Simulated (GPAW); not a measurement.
# Near-edge structure at the Ni K edge of AlNi (Pm-3m), part 2 of 2

How does the Ni K edge of AlNi (Pm-3m) move when the bonds are compressed or stretched?

GPAW 26.7.0; X-ray absorption from dipole matrix elements to empty bands, plane-wave PAW PBE.

So far. Step 8 (Spectrum with XCH, Ni atom 1): The scaled spectrum changes by 4 % r.m.s. The highest intensity below 24 eV goes from 23.9 eV (1.45) to 23.9 eV (1.34). Step 10 (Spectrum with XCH, Ni atom 1): Against the first run the r.m.s. difference is 4 %. The highest intensity below 24 eV goes from 23.9 eV (1.45) to 23.9 eV (1.55).

The database entry behind the starting cell differs from later determinations by our own check (about 0.2 % short), so it need not match the best structure at ambient conditions.

**12. Spectrum with XCH, Ni atom 1**

Changed against the first core-hole run: volume scale from 1 to 1.06.

Input file xas.py:

```python
import numpy as np
from ase import Atoms
from ase.parallel import parprint, paropen
from gpaw import GPAW, PW, FermiDirac, Mixer, MixerDif, setup_paths
from gpaw.test import gen
setup_paths.insert(0, '.')
gen('Ni', name='fch1s', xcname='PBE', corehole=(1, 0, 1), write_xml=True)
from gpaw.mpi import world
world.barrier()

atoms = Atoms('Ni8Al8',
    cell=[[5.87500908, 0, 0],
     [0, 5.87500908, 0],
     [0, 0, 5.87500908]],
    scaled_positions=[[0.25, 0.25, 0.25],
     [0.25, 0.25, 0.75],
     [0.25, 0.75, 0.25],
     [0.75, 0.25, 0.25],
     [0.25, 0.75, 0.75],
     [0.75, 0.25, 0.75],
     [0.75, 0.75, 0.25],
     [0.75, 0.75, 0.75],
     [0, 0, 0],
     [0, 0, 0.5],
     [0, 0.5, 0],
     [0.5, 0, 0],
     [0, 0.5, 0.5],
     [0.5, 0, 0.5],
     [0.5, 0.5, 0],
     [0.5, 0.5, 0.5]],
    magmoms=[2.0, 2.0, 2.0, 2.0, 2.0, 2.0, 2.0, 2.0, 0.0, 0.0, 0.0, 0.0, 0.0, 0.0, 0.0, 0.0],
    pbc=True)
atoms.calc = calc = GPAW(legacy_gpaw=True, mode=PW(430, force_complex_dtype=True), xc='PBE', setups={0: 'fch1s'},
    kpts={'size': (4, 4, 4), 'gamma': True}, occupations=FermiDirac(0.1),
    charge=-1, mixer=MixerDif(0.05, 8, 50), maxiter=150,
    convergence={'density': 0.0001, 'eigenstates': 1e-6}, txt='scf.txt')
energy = atoms.get_potential_energy() + calc.get_reference_energy()
ef = calc.get_fermi_level()
out = dict(energy=energy, fermi=ef, forces=atoms.get_forces().tolist(), magmoms=atoms.get_magnetic_moments().tolist())
parprint(f'all-electron energy {energy:.4f} eV, Fermi level {ef:.4f} eV')
ev = np.array([[calc.get_eigenvalues(k, s) for k in range(len(calc.get_ibz_k_points()))] for s in range(calc.get_number_of_spins())])
out['homo'], out['lumo'], out['counts'] = ev[ev < ef].max(), ev[ev > ef].min(), sorted(set((ev < ef).sum((0, 2)).tolist()))
out['filled'] = (ev[:, 0] < ef).sum(1).tolist()

from ase.units import Ha
from gpaw.xas import dipole_matrix_elements
nb = int(calc.get_number_of_electrons() / 2) + 163
top, nb = nb, nb + 8 + nb // 12
nscf = calc.fixed_density(kpts={'size': (6, 6, 6), 'gamma': True}, nbands=nb,
    convergence={'bands': top, 'eigenstates': 5e-3}, maxiter=60, txt='nscf.txt')
cell = atoms.cell.array
ops = [cell.T @ U.T @ np.linalg.inv(cell.T) for U in nscf.wfs.kd.symmetry.op_scc]
E = np.arange(-6, 34, 0.1)
fwhm = np.interp(E, [4, 25], [1.44, 3.5])
Y, X, zero, highest = 0, 0, 1e9, 1e9
for spin in range(nscf.get_number_of_spins()):
    wfs = nscf.wfs
    mine = wfs.bd.get_slice()  # this rank's bands
    A = dipole_matrix_elements(wfs.setups[0])
    eps = np.zeros((wfs.kd.nibzkpts, nb))
    d = np.zeros((3, A.shape[1], wfs.kd.nibzkpts, nb), complex)
    for kpt in wfs.kpt_u:
        if kpt.s == spin and 0 in kpt.P_ani:
            eps[kpt.k, mine] = kpt.eps_n * Ha
            d[:, :, kpt.k, mine] = (kpt.weight * wfs.nspins / 2) ** 0.5 * np.inner(A, kpt.P_ani[0])
    world.sum(eps)
    world.sum(d)
    T = np.einsum('amkn,bmkn->abkn', d, d.conj()).real
    T = sum(np.einsum('ai,ijkn,bj->abkn', R, T, R) for R in ops) / len(ops)
    empty = eps > ef
    zero, highest = min(zero, eps[empty].min()), min(highest, eps[:, top - 1].min())
    lines = [(eps, T, empty)] if spin == 0 else lines + [(eps, T, empty)]
for eps, T, empty in lines:
    f = np.einsum('aakn->akn', T).reshape(3, -1)
    x = eps.ravel() - zero
    w = np.interp(x, E, fwhm) / 2.35482
    g = np.exp(-0.5 * ((E[:, None] - x) / w) ** 2) / (w * (2 * np.pi) ** 0.5)
    Y = Y + (f * empty.ravel()) @ g.T
    X = X + (f * ~empty.ravel()) @ g.T
out.update(E=E.round(2).tolist(), xas=Y.tolist(), xes=X.tolist(), zero=zero, valid=highest - zero, nk=len(eps), nb=nb)
for i in range(0, len(E), 10):
    parprint(f'{E[i]:7.2f}', *(f'{v:10.3e}' for v in Y[:, i]))
import json
with paropen('out.json', 'w') as f:
    json.dump(out, f)
```

The run is started by

```sh
$ OMP_NUM_THREADS=1 mpirun -n 4 gpaw python xas.py
```

It took 7.9 min on 4 MPI ranks of Arm Neoverse V2, shared host; peak memory 0.96 GiB.

```csv
E (eV),first run,this run
-2.0,0.00,0.00
-1.0,0.04,0.03
0.0,0.31,0.29
1.0,0.53,0.50
2.0,0.70,0.69
3.0,0.84,0.81
4.0,0.80,0.80
5.0,0.89,0.89
6.0,0.97,0.96
7.0,1.01,0.98
8.0,1.07,1.05
9.0,1.13,1.08
10.0,1.03,1.00
11.0,0.94,0.98
12.0,0.99,1.05
13.0,1.04,1.11
14.0,1.11,1.20
15.0,1.21,1.28
16.0,1.28,1.30
17.0,1.27,1.25
18.0,1.23,1.19
19.0,1.19,1.12
20.0,1.14,1.09
21.0,1.11,1.13
22.0,1.15,1.27
23.0,1.28,1.47
24.0,1.47,1.65
25.0,1.65,1.72
26.0,1.75,1.68
27.0,1.73,1.56
28.0,1.61,1.39
29.0,1.44,1.21
30.0,1.26,1.04
31.0,1.08,0.91
32.0,0.94,0.87
```

Against the first run the r.m.s. difference is 8 %. The highest intensity below 24 eV goes from 23.9 eV (1.45) to 23.9 eV (1.63).

The photon energy of the zero moves by -0.11 eV.

**13. The volumes side by side**

```csv
volume,nearest distance (Å),shift of the zero (eV),maximum 1 (eV above own zero),maximum 2 (eV above own zero),maximum 3 (eV above own zero)
0.94,2.444,+0.13,9.2,17.0,27.5
0.97,2.470,+0.06,9.0,16.7,26.9
1,2.495,+0.00,8.9,16.3,26.3
1.03,2.520,-0.06,8.8,16.0,25.7
1.06,2.544,-0.11,8.7,15.7,25.1
```

The curves, each shifted by its zero's change so that they share one photon-energy axis, counted from the zero at V × 1:

```csv
E (eV),V × 0.94,V × 0.97,V × 1,V × 1.03,V × 1.06
-2.0,0.00,0.00,0.00,0.00,0.00
-1.0,0.03,0.03,0.04,0.04,0.05
0.0,0.29,0.30,0.31,0.32,0.33
1.0,0.55,0.54,0.53,0.52,0.51
2.0,0.67,0.69,0.70,0.71,0.72
3.0,0.88,0.86,0.84,0.82,0.80
4.0,0.82,0.80,0.80,0.80,0.80
5.0,0.86,0.88,0.89,0.89,0.90
6.0,0.96,0.96,0.97,0.97,0.97
7.0,1.04,1.03,1.01,1.00,0.99
8.0,1.07,1.07,1.07,1.07,1.06
9.0,1.18,1.16,1.13,1.10,1.07
10.0,1.13,1.07,1.03,1.00,0.99
11.0,0.96,0.94,0.94,0.96,0.99
12.0,0.92,0.95,0.99,1.02,1.06
13.0,0.98,1.01,1.04,1.08,1.12
14.0,1.03,1.07,1.11,1.16,1.21
15.0,1.11,1.16,1.21,1.25,1.29
16.0,1.21,1.25,1.28,1.29,1.30
17.0,1.26,1.27,1.27,1.26,1.25
18.0,1.24,1.24,1.23,1.21,1.18
19.0,1.22,1.21,1.19,1.15,1.12
20.0,1.21,1.18,1.14,1.11,1.09
21.0,1.18,1.14,1.11,1.11,1.14
22.0,1.14,1.13,1.15,1.20,1.29
23.0,1.14,1.19,1.28,1.38,1.50
24.0,1.23,1.35,1.47,1.58,1.66
25.0,1.41,1.55,1.65,1.71,1.73
26.0,1.63,1.72,1.75,1.73,1.67
27.0,1.78,1.78,1.73,1.64,1.54
28.0,1.80,1.71,1.61,1.49,1.37
29.0,1.70,1.57,1.44,1.32,1.19
30.0,1.55,1.41,1.26,1.13,1.02
31.0,1.38,1.22,1.08,0.97,0.90
32.0,1.19,1.04,0.94,0.88,0.87
```

**14. Summary of results**

| Quantity | Value |
| --- | --- |
| absorber and edge | Ni K, atom 1 of the ground-state input (counted from 1) |
| surroundings | 8 Al at 2.50 Å and 6 Ni at 2.88 Å (cube and octahedron, as in bcc, site symmetry m-3m) |
| highest intensity below 24 eV | 23.9 eV above the zero, height 1.45 |
| photon energy of the zero (spin-polarised hole, raw) | 8329.6 eV (uncertain by a few eV) |

What this shows: From V × 0.94 to V × 1.06 the nearest distance grows by 0.100 Å and the zero moves by -0.25 eV. Above their own zero, the maxima move from 9.2 to 8.7 eV, from 17.0 to 15.7 eV and from 27.5 to 25.1 eV. The one highest in energy moves most, in the direction that the rule ΔE·R² ≈ constant for scattering resonances gives. The Ni K edge of atom 1, with 8 Al at 2.50 Å and 6 Ni at 2.88 Å (cube and octahedron, as in bcc, site symmetry m-3m), has its main maxima at 2.8 eV (0.84), 8.9 eV (1.13), 16.3 eV (1.28) and 26.3 eV (1.76) above the zero, which lies near 8330 eV in photon energy (uncertain by a few eV) (Gaussian full width 1.44 eV up to 4 eV, rising linearly to 3.5 eV at 25 eV). The hole lies in one spin channel, while the script sums the empty states of both and takes the lower zero; where the two channels are split, this blurs and shifts the curve. Quadrupole 1s→3d transitions, which feed the pre-edge, are not in the dipole spectrum. The starting moments shrank to 0.00 μB or less, so this is hardly a magnetic state. The holes are only 5.8 Å apart, so the shape is probably not converged with cell size; no larger cell was run here. Lifetime broadening is put in by hand, and intensities beyond about 20 eV depend on it and on the partial waves. The structure is a published determination, not relaxed.

[Logs are printed without paths, hosts, clocks, repeated set-up lines and the standing remarks that a program may print on its own settings, such as how far it seeks lower states.]

[Hosts, paths, dates, database ids (printed as entryN), source tags and the programs' standing remarks are cut or masked in the printed files.]

[Lists of maxima count a maximum above −3 eV only where it reaches 4 % of the highest in the window and stands out from its surroundings by 2 % of it (1.5 % where it reaches 55 %); shoulders and weaker maxima are passed over, and of the rest the first, up to two pre-edge ones and the few strongest are named.]
